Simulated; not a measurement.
# Cu_Ga in GaN (F-43m), charge +1

One charge state (+1) of a substitutional impurity in GaN (F-43m), run in a cell of 54 host atoms with 1 Ga taken out and 1 Cu put in.

Program: an electronic-structure code. Level of theory: plane-wave PAW DFT, r2SCAN; relaxation and single points of a defect supercell at fixed charge in a uniform background. Results are calculated unless marked as measured.

## Step 1: The structure

The cell holds 54 atoms: 26 Ga, 27 N and 1 Cu. Cell: a = 9.542 Å, b = 9.542 Å, c = 9.542 Å, α = 60.0°, β = 60.0°, γ = 60.0°. It derives from GaN (space group F-43m). Nearest the centre at fractional (0.333, 0.667, 0.667): Cu35 at 0.00 Å, N30 at 1.95 Å, N18 at 1.95 Å, N34 at 1.95 Å, N36 at 1.95 Å, Ga33 at 3.18 Å, Ga17 at 3.18 Å, Ga29 at 3.18 Å. The cell carries charge +1.

Structure file:

```xyz
54
Lattice="0.0000 6.7473 6.7473 6.7473 0.0000 6.7473 6.7473 6.7473 0.0000" Properties=species:S:1:pos:R:3 pbc="T T T"
Ga    0.0000    0.0000    0.0000
N     1.1245    1.1245    1.1245
Ga    2.2491    2.2491    0.0000
N     3.3736    3.3736    1.1245
Ga    4.4982    4.4982    0.0000
N     5.6227    5.6227    1.1245
Ga    2.2491    0.0000    2.2491
N     3.3736    1.1245    3.3736
Ga    4.4982    2.2491    2.2491
N     5.6227    3.3736    3.3736
Ga    6.7473    4.4982    2.2491
N     7.8718    5.6227    3.3736
Ga    4.4982    0.0000    4.4982
N     5.6227    1.1245    5.6227
Ga    6.7473    2.2491    4.4982
N     7.8718    3.3736    5.6227
Ga    8.9964    4.4982    4.4982
N    10.1209    5.6227    5.6227
Ga    0.0000    2.2491    2.2491
N     1.1245    3.3736    3.3736
Ga    2.2491    4.4982    2.2491
N     3.3736    5.6227    3.3736
Ga    4.4982    6.7473    2.2491
N     5.6227    7.8718    3.3736
Ga    2.2491    2.2491    4.4982
N     3.3736    3.3736    5.6227
Ga    4.4982    4.4982    4.4982
N     5.6227    5.6227    5.6227
Ga    6.7473    6.7473    4.4982
N     7.8718    7.8718    5.6227
Ga    4.4982    2.2491    6.7473
N     5.6227    3.3736    7.8718
Ga    6.7473    4.4982    6.7473
N     7.8718    5.6227    7.8718
Cu    8.9964    6.7473    6.7473
N    10.1209    7.8718    7.8718
Ga    0.0000    4.4982    4.4982
N     1.1245    5.6227    5.6227
Ga    2.2491    6.7473    4.4982
N     3.3736    7.8718    5.6227
Ga    4.4982    8.9964    4.4982
N     5.6227   10.1209    5.6227
Ga    2.2491    4.4982    6.7473
N     3.3736    5.6227    7.8718
Ga    4.4982    6.7473    6.7473
N     5.6227    7.8718    7.8718
Ga    6.7473    8.9964    6.7473
N     7.8718   10.1209    7.8718
Ga    4.4982    4.4982    8.9964
N     5.6227    5.6227   10.1209
Ga    6.7473    6.7473    8.9964
N     7.8718    7.8718   10.1209
Ga    8.9964    8.9964    8.9964
N    10.1209   10.1209   10.1209
```

Screening for the image-charge correction: ε∞ = 6.00, ε0 = 10.56, computed on the host (DFPT, PBEsol, on the r2SCAN cell), and a cell off the functional's own equilibrium shifts the ionic part.

The cell's shortest repeat is 9.5 Å.

The run is spin-polarised, with the moment locked to 3 μB.

## Step 2: Relaxation, r2SCAN

Each atom starts 0.05 Å or so off its site in a random direction: a symmetric start keeps its symmetry, and would miss off-centre moves and Jahn–Teller distortions. Forces are taken on a 2×2×2 shifted mesh. The cell holds 1 electron fewer than the neutral one, with a uniform background that keeps it neutral on the whole. The moment is locked at 3 μB to get this spin state; other moments, where tried, are runs of their own.

Contents of qp1_M3.relax/input.yaml:

```yaml
crystal:
  lattice:
    - [0.0, 6.74729083, 6.74729083]
    - [6.74729083, 0.0, 6.74729083]
    - [6.74729083, 6.74729083, 0.0]
  atoms:
    - { symbol: Ga, position: [0.0, 0.0, 0.0] }
    - { symbol: "N", position: [0.08333333, 0.08333333, 0.08333333] }
    - { symbol: Ga, position: [0.0, 0.0, 0.33333333] }
    - { symbol: "N", position: [0.08333333, 0.08333333, 0.41666667] }
    - { symbol: Ga, position: [0.0, 0.0, 0.66666667] }
    - { symbol: "N", position: [0.08333333, 0.08333333, 0.75] }
    - { symbol: Ga, position: [0.0, 0.33333333, 0.0] }
    - { symbol: "N", position: [0.08333333, 0.41666667, 0.08333333] }
    - { symbol: Ga, position: [0.0, 0.33333333, 0.33333333] }
    - { symbol: "N", position: [0.08333333, 0.41666667, 0.41666667] }
    - { symbol: Ga, position: [0.0, 0.33333333, 0.66666667] }
    - { symbol: "N", position: [0.08333333, 0.41666667, 0.75] }
    - { symbol: Ga, position: [0.0, 0.66666667, 0.0] }
    - { symbol: "N", position: [0.08333333, 0.75, 0.08333333] }
    - { symbol: Ga, position: [0.0, 0.66666667, 0.33333333] }
    - { symbol: "N", position: [0.08333333, 0.75, 0.41666667] }
    - { symbol: Ga, position: [0.0, 0.66666667, 0.66666667] }
    - { symbol: "N", position: [0.08333333, 0.75, 0.75] }
    - { symbol: Ga, position: [0.33333333, 0.0, 0.0] }
    - { symbol: "N", position: [0.41666667, 0.08333333, 0.08333333] }
    - { symbol: Ga, position: [0.33333333, 0.0, 0.33333333] }
    - { symbol: "N", position: [0.41666667, 0.08333333, 0.41666667] }
    - { symbol: Ga, position: [0.33333333, 0.0, 0.66666667] }
    - { symbol: "N", position: [0.41666667, 0.08333333, 0.75] }
    - { symbol: Ga, position: [0.33333333, 0.33333333, 0.0] }
    - { symbol: "N", position: [0.41666667, 0.41666667, 0.08333333] }
    - { symbol: Ga, position: [0.33333333, 0.33333333, 0.33333333] }
    - { symbol: "N", position: [0.41666667, 0.41666667, 0.41666667] }
    - { symbol: Ga, position: [0.33333333, 0.33333333, 0.66666667] }
    - { symbol: "N", position: [0.41666667, 0.41666667, 0.75] }
    - { symbol: Ga, position: [0.33333333, 0.66666667, 0.0] }
    - { symbol: "N", position: [0.41666667, 0.75, 0.08333333] }
    - { symbol: Ga, position: [0.33333333, 0.66666667, 0.33333333] }
    - { symbol: "N", position: [0.41666667, 0.75, 0.41666667] }
    - { symbol: Cu, position: [0.33333333, 0.66666667, 0.66666667], spin: 3.0 }
    - { symbol: "N", position: [0.41666667, 0.75, 0.75] }
    - { symbol: Ga, position: [0.66666667, 0.0, 0.0] }
    - { symbol: "N", position: [0.75, 0.08333333, 0.08333333] }
    - { symbol: Ga, position: [0.66666667, 0.0, 0.33333333] }
    - { symbol: "N", position: [0.75, 0.08333333, 0.41666667] }
    - { symbol: Ga, position: [0.66666667, 0.0, 0.66666667] }
    - { symbol: "N", position: [0.75, 0.08333333, 0.75] }
    - { symbol: Ga, position: [0.66666667, 0.33333333, 0.0] }
    - { symbol: "N", position: [0.75, 0.41666667, 0.08333333] }
    - { symbol: Ga, position: [0.66666667, 0.33333333, 0.33333333] }
    - { symbol: "N", position: [0.75, 0.41666667, 0.41666667] }
    - { symbol: Ga, position: [0.66666667, 0.33333333, 0.66666667] }
    - { symbol: "N", position: [0.75, 0.41666667, 0.75] }
    - { symbol: Ga, position: [0.66666667, 0.66666667, 0.0] }
    - { symbol: "N", position: [0.75, 0.75, 0.08333333] }
    - { symbol: Ga, position: [0.66666667, 0.66666667, 0.33333333] }
    - { symbol: "N", position: [0.75, 0.75, 0.41666667] }
    - { symbol: Ga, position: [0.66666667, 0.66666667, 0.66666667] }
    - { symbol: "N", position: [0.75, 0.75, 0.75] }
  host:
    repeats: [3, 3, 3]
    atoms:
      - { symbol: Ga, position: [0.0, 0.0, 0.0] }
      - { symbol: "N", position: [0.25, 0.25, 0.25] }
total_charge: 1
basis:
  ecutwfc: 500
  xc_grid: 2
hamiltonian:
  xc: r2scan
  pseudopotentials: { kind: paw, paw: { folder: soft_1 } }
kpoints:
  mp_grid: { grid: [2, 2, 2], shift: [0.5, 0.5, 0.5] }
magnetization:
  spin_polarized: true
  initial_magnetization: 3
  spin_locking: { lock_magnetization: hard }
scf:
  occupations: { method: fixed }
  max_iter: 60
output:
  forces: true
  charged_corrections:
    epsilon: 6.0
    static_epsilon: 10.56
    defect_position: [0.333333, 0.666667, 0.666667]
relax:
  f_tol: 0.02
  max_steps: 80
  random_displacement: { amplitude: 0.05, seed: 1763 }
checkpoint:
  write: "../qp1_M3.relax.run"
  compress: false
  write_wavefunctions: true
  write_every: 100000
```

Run with:

```console
> dft run input.yaml --threads 4 --pin off --max-ram 15073MiB --backend cpu --events-out ev --progress --plain --runs-dir out
```

Numbers of over 12 decimals in the logs are rounded to 6 here.

Log:

```text
[... repeated set-up lines and file paths are left out, and long positions are rounded to six places ...]
Warning: This run holds its total moment fixed (magnetization.spin_locking.lock_magnetization: hard) and mixes its density by anderson or broyden (scf.mixing.algorithm, typed or taken by auto). [...]
Engine: dft, aarch64-unknown-linux-gnu
Pseudopotentials: kind: paw
Pseudopotential: Ga, paw, valence charge 13, recommended cutoff 500 eV (meta_gga), soft_1/Ga.paw
Pseudopotential: N, paw, valence charge 5, recommended cutoff 500 eV (meta_gga), soft_1/N.paw
Pseudopotential: Cu, paw, valence charge 19, recommended cutoff 500 eV (meta_gga), soft_1/Cu.paw
Functional definition: r2SCAN
  parameter k0 = 0.174
  parameter k1 = 0.065
  parameter a1 = 4.9479
  exchange = r2scan_x(k0 = k0, k1 = k1, a1 = a1)
  correlation = r2scan_c
Crystal: 54 atoms, lattice volume = 614.353 Å³
Basis set: ecut = 500 eV, 15593 PW (Γ), exchange–correlation on 144×144×144 points (8 copies of the dense FFT grid, shifted against one another)
Bands: 301, of which v1, the nominal top of the filled ones, is band 246 counted from 1 (245 counted from 0)
Symmetry: 1 space group operations
k-points: 4 of 8 (time reversal used)
Non-local potential: Ga, projectors of the file, l = 0: 2, l = 1: 2, l = 2: 3, l = 3: 1
Non-local potential: N, projectors of the file, l = 0: 2, l = 1: 2, l = 2: 1
Non-local potential: Cu, projectors of the file, l = 0: 3, l = 1: 2, l = 2: 3, l = 3: 1
PAW form: soft (Blöchl's): semilocal exchange-correlation on the pseudo side does not see the compensation charge
PAW frozen core: Ga, regenerated for the run's functional (the file was generated under x = pbe(κ = 0.804, μ = 0.219515), c = pbe(β = 0.066725))
PAW frozen core: N, regenerated for the run's functional (the file was generated under x = pbe(κ = 0.804, μ = 0.219515), c = pbe(β = 0.066725))
PAW frozen core: Cu, regenerated for the run's functional (the file was generated under x = pbe(κ = 0.804, μ = 0.219515), c = pbe(β = 0.066725))
PAW one-centre angular grid: Ga, 590 points (default); XC on 160 Gauss nodes
PAW one-centre angular grid: N, 302 points (default); XC on 160 Gauss nodes
PAW one-centre angular grid: Cu, 590 points (default); XC on 160 Gauss nodes
Initial density: superposition of atomic densities (chi_scale 0.1, normalization cell, long waves kept (reshape's long-wave potential 0.02 eV rms))
Starting moments: Σ|m| = 3 μB on 1 of 54 sites
Initial wavefunctions: pseudopotential atomic-orbital guess
Functional: x = r2scan, c = r2scan; τ floored in thin density (d = 2e-4 eV/Å³)
SCF iter   1: F=—  HF=-115625.405272 eV  |F-HF|=—  |Δ(HF+E_count)|=         —  Δρ=7.96e-2 (↑7.96e-2 ↓7.30e-2)  dr2=1.19e2  dr2_τ=2.06e0  dr2_m=3.67e-1  M=3.000 μB ∫|m|=3.014 μB  β_m=1.20  ethr=3.10e-3  ⟨swp⟩=4.0  Hψ=6394  notcnv=0  defer=400
preconditioner: auto → Resta (q_TF=auto, 2.628 Å⁻¹)  ε∞=4.5  [insulator: Δε(μ)=0.345 eV  Ē_g=17.722 eV  n_scr=168 (ndim 8)  ℏωp=32.9 eV  f_vac=0.000  ε∞_Penn≈4.5]
spin=Collinear: Resta preconditioning applied to the charge; magnetization (m = ρ↑ − ρ↓) channel mixes plain (no charge-response kernel on spin).
SCF iter   2: F=—  HF=-115610.708463 eV  |F-HF|=—  |Δ(HF+E_count)|=    1.47e1  Δρ=8.55e-2 (↑4.31e-2 ↓8.55e-2)  dr2=3.62e1  dr2_τ=2.43e-1  dr2_m=1.32e1  M=3.000 μB ∫|m|=3.053 μB  β_m=1.20  ethr=3.10e-3  ⟨swp⟩=3.6  Hψ=5157  notcnv=0  defer=421  κ⁻¹=1.0e0(r=1)
SCF iter   3: F=—  HF=-115602.929499 eV  |F-HF|=—  |Δ(HF+E_count)|=    7.78e0  Δρ=4.27e-2 (↑3.05e-2 ↓4.27e-2)  dr2=1.77e1  dr2_τ=6.38e-2  dr2_m=2.29e0  M=3.000 μB ∫|m|=3.307 μB  β_m=1.20  ethr=3.10e-3  ⟨swp⟩=3.0  Hψ=4654  notcnv=0  defer=418  κ⁻¹=9.0e-2(r=2)
SCF iter   4: F=—  HF=-115606.330084 eV  |F-HF|=—  |Δ(HF+E_count)|=    3.40e0  Δρ=1.71e-2 (↑1.71e-2 ↓1.70e-2)  dr2=4.49e0  dr2_τ=1.90e-2  dr2_m=5.28e-3  M=3.000 μB ∫|m|=3.289 μB  β_m=1.20  ethr=3.10e-3  ⟨swp⟩=2.0  Hψ=3653  notcnv=0  defer=419  κ⁻¹=1.5e-2(r=3)
SCF iter   5: F=—  HF=-115607.067400 eV  |F-HF|=—  |Δ(HF+E_count)|=   7.37e-1  Δρ=1.13e-2 (↑8.16e-3 ↓1.13e-2)  dr2=1.36e0  dr2_τ=1.21e-2  dr2_m=7.53e-2  M=3.000 μB ∫|m|=3.221 μB  β_m=1.20  ethr=9.15e-4  ⟨swp⟩=2.0  Hψ=4068  notcnv=0  defer=422  κ⁻¹=2.2e-3(r=4)
SCF iter   6: F=—  HF=-115607.295633 eV  |F-HF|=—  |Δ(HF+E_count)|=   2.28e-1  Δρ=5.04e-3 (↑3.60e-3 ↓5.04e-3)  dr2=3.36e-1  dr2_τ=3.34e-3  dr2_m=1.74e-2  M=3.000 μB ∫|m|=3.219 μB  β_m=1.20  ethr=2.77e-4  ⟨swp⟩=2.0  Hψ=4305  notcnv=0  defer=428  κ⁻¹=7.8e-4(r=5)
SCF iter   7: F=—  HF=-115607.339887 eV  |F-HF|=—  |Δ(HF+E_count)|=   4.43e-2  Δρ=1.95e-3 (↑1.80e-3 ↓1.95e-3)  dr2=4.43e-2  dr2_τ=4.21e-4  dr2_m=1.66e-3  M=3.000 μB ∫|m|=3.243 μB  β_m=1.20  ethr=6.84e-5  ⟨swp⟩=2.0  Hψ=4298  notcnv=0  defer=428  κ⁻¹=9.4e-5(r=6)
SCF iter   8: F=—  HF=-115607.355450 eV  |F-HF|=—  |Δ(HF+E_count)|=   1.56e-2  Δρ=1.43e-3 (↑1.39e-3 ↓1.43e-3)  dr2=2.06e-2  dr2_τ=1.17e-4  dr2_m=1.15e-4  M=3.000 μB ∫|m|=3.232 μB  β_m=1.20  ethr=9.03e-6  ⟨swp⟩=2.0  Hψ=3967  notcnv=0  defer=428  κ⁻¹=1.8e-5(r=7)
SCF iter   9: F=—  HF=-115607.369755 eV  |F-HF|=—  |Δ(HF+E_count)|=   1.43e-2  Δρ=1.23e-3 (↑4.50e-4 ↓1.23e-3)  dr2=1.00e-2  dr2_τ=5.74e-5  dr2_m=1.48e-3  M=3.000 μB ∫|m|=3.229 μB  β_m=1.20  ethr=4.20e-6  ⟨swp⟩=2.0  Hψ=3979  notcnv=0  defer=428  κ⁻¹=4.0e-6(r=8)
[...]
relax step   4: F+E_penalty+E_count = -115608.60773418 eV  Δ(F+E_penalty+E_count) = -3.100e-6 eV  max|allowed force component| = 2.959e-2 eV/Å  Δτ_max = 0.0000 Å  (6 SCF iters, accepted)
[...]
relax step   5: F+E_penalty+E_count = -115608.60809562 eV  Δ(F+E_penalty+E_count) = -3.614e-4 eV  max|allowed force component| = 1.229e-2 eV/Å  Δτ_max = 0.0027 Å  (8 SCF iters, accepted)
NSCF: frozen V_eff on 4 k-points
the band table was solved once a step of the walk had ended and its energy, with any forces and stress, was formed, with the checks that follow a solve (9435 applications of the Hamiltonian). They found nothing against the state; [...]
iter 1 solved again at ethr=7.18e-12 eV; its pass at ethr=3.10e-3 eV (dr2=3.53e-8 eV) is discarded
SCF iter   1: F=—  HF=-115608.608096 eV  |F-HF|=—  |Δ(HF+E_count)|=         —  Δρ=1.43e-6 (↑1.22e-6 ↓1.43e-6)  dr2=3.53e-8  dr2_τ=3.97e-10  dr2_m=9.22e-10  M=3.000 μB ∫|m|=3.214 μB  β_m=1.20  ethr=7.18e-12  ⟨swp⟩=1.0  Hψ=6712  notcnv=0
SCF iter   2: F=-115608.608096 eV  HF=-115608.608096 eV  |F-HF|=2.51e-8  |Δ(HF+E_count)|=   2.31e-8  Δρ=9.51e-7 (↑8.44e-7 ↓9.51e-7)  dr2=1.69e-8  dr2_τ=1.16e-10  dr2_m=3.00e-10  M=3.000 μB ∫|m|=3.214 μB  ethr=7.18e-12  ⟨swp⟩=2.8  Hψ=5135  notcnv=0
SCF 6 converged in 2 iterations: F = -115608.608096 eV  dr2 = 1.69e-8
NSCF: frozen V_eff on 4 k-points
the band table was solved once a step of the walk had ended and its energy, with any forces and stress, was formed, with the checks that follow a solve (7264 applications of the Hamiltonian). They found nothing against the state; [...]
SCF converged after 2 iterations
Stability not checked: this state was not tested for a lower state beside it, because the mixer in use, unlike msr1, does not test its closes by its own steps (another_mixer; see scf.mixing.algorithm and scf.lower_state_search)
Magnetization: 3.0000 μB (247.0000 up, 244.0000 down)
Absolute magnetization: 3.2224 μB (∫|ρ↑−ρ↓|, with the PAW one-centre terms)
Spin contamination: 0.0146 ħ² per cell (⟨S²⟩ above its minimum at these occupations)
Per-site moments (μB) at R_I (Å): [(0.000124594, 0.802185), (0.00184534, 0.800553), (0.000182654, 0.802256), [... 51 left out ...]
Free energy (F): -115608.608096 eV
Harris-Foulkes:  -115608.608096 eV  (|F-HF|=2.51e-8)
Internal energy: -115608.608096 eV  (E = F + TS)
E sigma→0 (E₀):  -115608.608096 eV
Fermi energy:    9.368526 (↑ 9.368526, ↓ 9.228802) eV
--- Per-component energies (eV) ---
  E_band       = -924.739223
  E_kinetic    = 6615.770057
  E_local      = -42517.751870  (includes V_loc(G=0)·N_el)
  E_nonlocal   = -461.224373
  E_hartree    = 25779.709364
  E_xc         = -3120.886419
  E_vxc        = -3796.783616  (∫ρ·V_xc dr)
  E_paw        = -57621.730386  (= ΣΔE_a)
  E_vpaw       = -12532.337922  (= ΣTr[D̂ρ^β])
  E_aug_tail   = 0.000835  (compensation charges beyond the density's cutoff)
  E_vtau       = 208.166959  (kinetic-family band-sum trace: ∫τ·v_τ [+ j·A + Jᵃ·Aᵃ] dr)
  E_ewald      = -44264.416248
  E_core_change = -18.079055  (= ΣΔE_core)
  E_smearing   = -0.000000  (= −TS)
  E_closure    = -0.000000  (closes the sum)
  E_deformation_potential = 18.023681  (in the stress; not in F)
  Σ components = -115608.608096   (vs F -115608.608096, Δ=0.00e0)
--- Forces (eV/Å), atoms counted from 1 ---
  atom   1  Ga     0.00535998    -0.00218150     0.00001211
  atom   2  N     -0.00003789     0.00094641    -0.00032001
  [... 14 atoms left out ...]
  atom  17  Ga     0.00526703    -0.00079386    -0.00011212
  atom  18  N     -0.00078723    -0.00120920     0.00008896
  [... 6 atoms left out ...]
  atom  25  Ga    -0.00032367     0.00180949     0.00075489
  [... 3 atoms left out ...]
  atom  29  Ga    -0.00151306     0.00321003     0.00082478
  atom  30  N     -0.00064037    -0.00140724     0.00010660
  [... 2 atoms left out ...]
  atom  33  Ga     0.00389770     0.00350637     0.00527410
  atom  34  N      0.00083041     0.00000492    -0.00266421
  atom  35  Cu     0.00588383     0.01006721     0.01223987
  atom  36  N     -0.00708230    -0.00753271    -0.00768691
  [... 10 atoms left out ...]
  atom  47  Ga    -0.00055993    -0.00115852     0.00140667
  [... 7 atoms left out ...]
  max |Σ_I F_I| component: 4.22e-3 eV/Å
--- Charged-cell corrections in eV (Makov–Payne, q = +1.000 e, ε = 10.560) ---
  F (periodic)     = -115608.608096  (uncorrected; the corrections below are reported, never added to it)
  E_corr1          = +0.231646  (monopole, q²α_M/2εL)
  F Makov-Payne    = -115608.376450  (F + E_corr1; no measured alignment; for a localised charge, not one spread in a band: unchecked)
  no potential alignment in this run, which stands beside a crystal: run the host's input off dft write-host-input, and read the two finished runs by dft place-levels (neither reads a slab, a wire or a sheet, whose cell leaves a vacuum)
--- Band table (eV; the first three rows and the last of 8) ---
  k-point 0 ↑: bands = ["-108.6725", "-64.4487", "-64.4410", "-64.4402", [... 293 left out ...] "18.8621", "18.9451", "19.2955", "20.2295"]
  k-point 1 ↑: bands = ["-108.6725", "-64.4487", "-64.4410", "-64.4402", [... 293 left out ...] "18.5460", "19.0243", "19.3109", "19.4885"]
  [... further k-points left out ...]
--- Relaxed structure (5 steps of the walk, 5 accepted, 0 SCFs on fresh bases) ---
  F+E_penalty+E_count = -115608.60809562 eV   max|allowed force component| = 1.229e-2 eV/Å
  atoms:
    - { symbol: Ga, position: [-0.000294, 0.000685, 0.000545] }
    - { symbol: N, position: [0.083402, 0.083677, 0.083486] }
    [... 14 atoms left out ...]
    - { symbol: Ga, position: [0.000971, 0.665348, 0.665175] }
    - { symbol: N, position: [0.082356, 0.750606, 0.750475] }
    [... 6 atoms left out ...]
    - { symbol: Ga, position: [0.331852, 0.334299, 0.002521] }
    [... 3 atoms left out ...]
    - { symbol: Ga, position: [0.331760, 0.334550, 0.665206] }
    - { symbol: N, position: [0.417026, 0.415945, 0.750479] }
    [... 2 atoms left out ...]
    - { symbol: Ga, position: [0.331764, 0.665341, 0.334351] }
    - { symbol: N, position: [0.417022, 0.750609, 0.415787] }
    - { symbol: Cu, position: [0.333517, 0.667154, 0.667032] }
    - { symbol: N, position: [0.417258, 0.750822, 0.750691] }
    [... 10 atoms left out ...]
    - { symbol: Ga, position: [0.669073, 0.334305, 0.665298] }
    [... 7 atoms left out ...]
```

Elapsed: 13 min, on 4 threads of Arm Neoverse V2, shared host; peak memory 6.2 GiB; 47 min of CPU time.

The steps of the relaxation:

```
step  energy less that of the first step (eV)  largest force component (eV/Å)
   1                                   0.0000                          1.6501
   2                                  -0.9217                          0.9020
   3                                  -1.2375                          0.0321
   4                                  -1.2375                          0.0296
   5                                  -1.2378                          0.0123
```

The atoms that moved most (Å, from the sites as typed, ahead of the random displacement, the mean shift of all atoms taken out):

```
atom      dx      dy      dz  length
Ga31   0.007   0.007  -0.022   0.024
Ga53  -0.022   0.006   0.007   0.024
Ga23   0.007  -0.022   0.006   0.024
Ga33  -0.005  -0.005  -0.022   0.024
Ga17  -0.022  -0.005  -0.005   0.023
Ga29  -0.005  -0.022  -0.005   0.023
Ga13   0.006   0.020  -0.006   0.022
Ga25   0.020   0.005  -0.006   0.022
```

The largest force component ends at 0.0123 eV/Å, within the tolerance of 0.02 eV/Å. The energy fell by 1.24 eV, counted from the randomly displaced start.

Neighbours of Cu35 at the end:

```
atom  distance (Å)
 N36         1.956
 N18         1.957
 N30         1.957
 N34         1.957
Ga31         3.187
Ga23         3.187
Ga53         3.187
 Ga5         3.188
Ga13         3.189
Ga25         3.189
Ga21         3.189
Ga47         3.189
Ga51         3.189
Ga17         3.191
Ga29         3.191
Ga33         3.192
```

(Continued in part 2 of 2.)

[Logs are printed without paths, hosts, clocks, repeated set-up lines and the standing remarks that a program may print on its own settings, such as how far it seeks lower states.]

[Hosts, paths, dates, database ids (printed as entryN), source tags and the programs' standing remarks are cut or masked in the printed files.]

[A defect's name tells the site on which it was built; relaxed atoms can leave that site.]

[For some hosts the program warned that the k-mesh of the response run may be too coarse for force constants and the static dielectric constant; such warnings are not shown here.]
